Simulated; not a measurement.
# Te (P3_121, 3 atoms in the cell): mode 7 A1 against volume, fitted and tested on a withheld row

The database entry behind the starting cell differs from later determinations by our own check (inner coordinate of an old entry), so it need not match the best structure at ambient conditions.

System: Te (P3_121, 3 atoms in the cell), 3 Te in the cell. From the study “Phonons of Te (P3_121, 3 atoms in the cell) against volume”.

Method: DFT PBEsol, scalar-relativistic, plane waves, PAW; PAW set soft_1. Settings shared by all rows: cutoff 420 eV. These are harmonic frequencies at zero temperature: anharmonic shifts, linewidths and thermal expansion are left out. Spin-orbit coupling is left out, which can matter for the heavy elements here. The PAW files were made for PBE; the program adapts parts of them to the functional of the run, but their partial waves stay those of PBE, an approximation that was not tested in this session. Only the zone centre was solved, so an instability at another wavevector cannot show here.

Each mode is tracked from rest by its pattern, and modes that stay within 0.3 cm⁻¹ of each other stand once; shape and atoms are relaxed in each cell where symmetry leaves them free; all runs use 12×12×8 k points and Methfessel-Paxton smearing of 0.2 eV.

Computed values, one withheld:

```
volume (Å³/atom)  mode 7 A1 (cm⁻¹)
          28.844             87.67
          29.485             91.64
          30.126             93.76
          30.767             95.23
          31.408             96.50
          31.728             97.16
          32.049             97.95
           32.69                 ?
          33.331            101.85
          33.972            104.20
```

Q: What mode 7 A1 should the row at volume = 32.69 Å³/atom hold? Fit a suitable law to the other rows.

**Law.** A mode obeys ln ω = const − γ ln V where its Grüneisen parameter γ is constant; over this range γ drifts, so a cubic in u = ln(V/31.728) is fitted. In symbols, ln ω = c0 + c1 u + c2 u² + c3 u³, with mode 7 A1 in cm⁻¹.

**Fit.** Least squares on 9 rows gives c0 = 4.5774, c1 = 0.62332, c2 = 1.5986 and c3 = 65.8241.

```
volume (Å³/atom)    ln ω  computed      fit  computed − fit
          28.844  4.4736     87.67   87.843          -0.173
          29.485  4.5179     91.64   91.318           0.322
          30.126  4.5407     93.76   93.713           0.047
          30.767  4.5563     95.23   95.376          -0.146
          31.408  4.5695     96.50   96.658          -0.158
          31.728  4.5764     97.16   97.261          -0.101
          32.049  4.5845     97.95   97.896           0.054
          33.331  4.6235    101.85  101.483           0.367
          33.972  4.6463    104.20  104.425          -0.225
```

At u = 0 the slope gives γ = −c1 = -0.623, and γ changes by −2 c2 = -3.2 per unit of ln V.

**Prediction.** At volume = 32.69 Å³/atom, the fit gives ln ω = 4.5992, so the law predicts 99.405 cm⁻¹. The computed value is 99.65 cm⁻¹, 0.245 above the prediction (0.2 % of it). The row lies between fitted rows, so this is an interpolation.

Wall times in the study that this comes from, which may hold more runs than are used here (PBEsol, Te, 3 atoms, cutoff 420 eV), all on 4 threads of Arm Neoverse N1, shared host:

| run | k-mesh | runs | wall time |
| --- | --- | --- | --- |
| cell relaxation | 9×9×6 | 1 | 46 s |
| cell relaxation | 12×12×8 | 11 | 37 to 93 s each |
| DFPT phonons | 12×12×8 | 10 | 2.4 to 2.9 min each |

[Logs are printed without paths, hosts, clocks, repeated set-up lines and the standing remarks that a program may print on its own settings, such as how far it seeks lower states.]

[Hosts, paths, dates, database ids (printed as entryN), source tags and the programs' standing remarks are cut or masked in the printed files.]
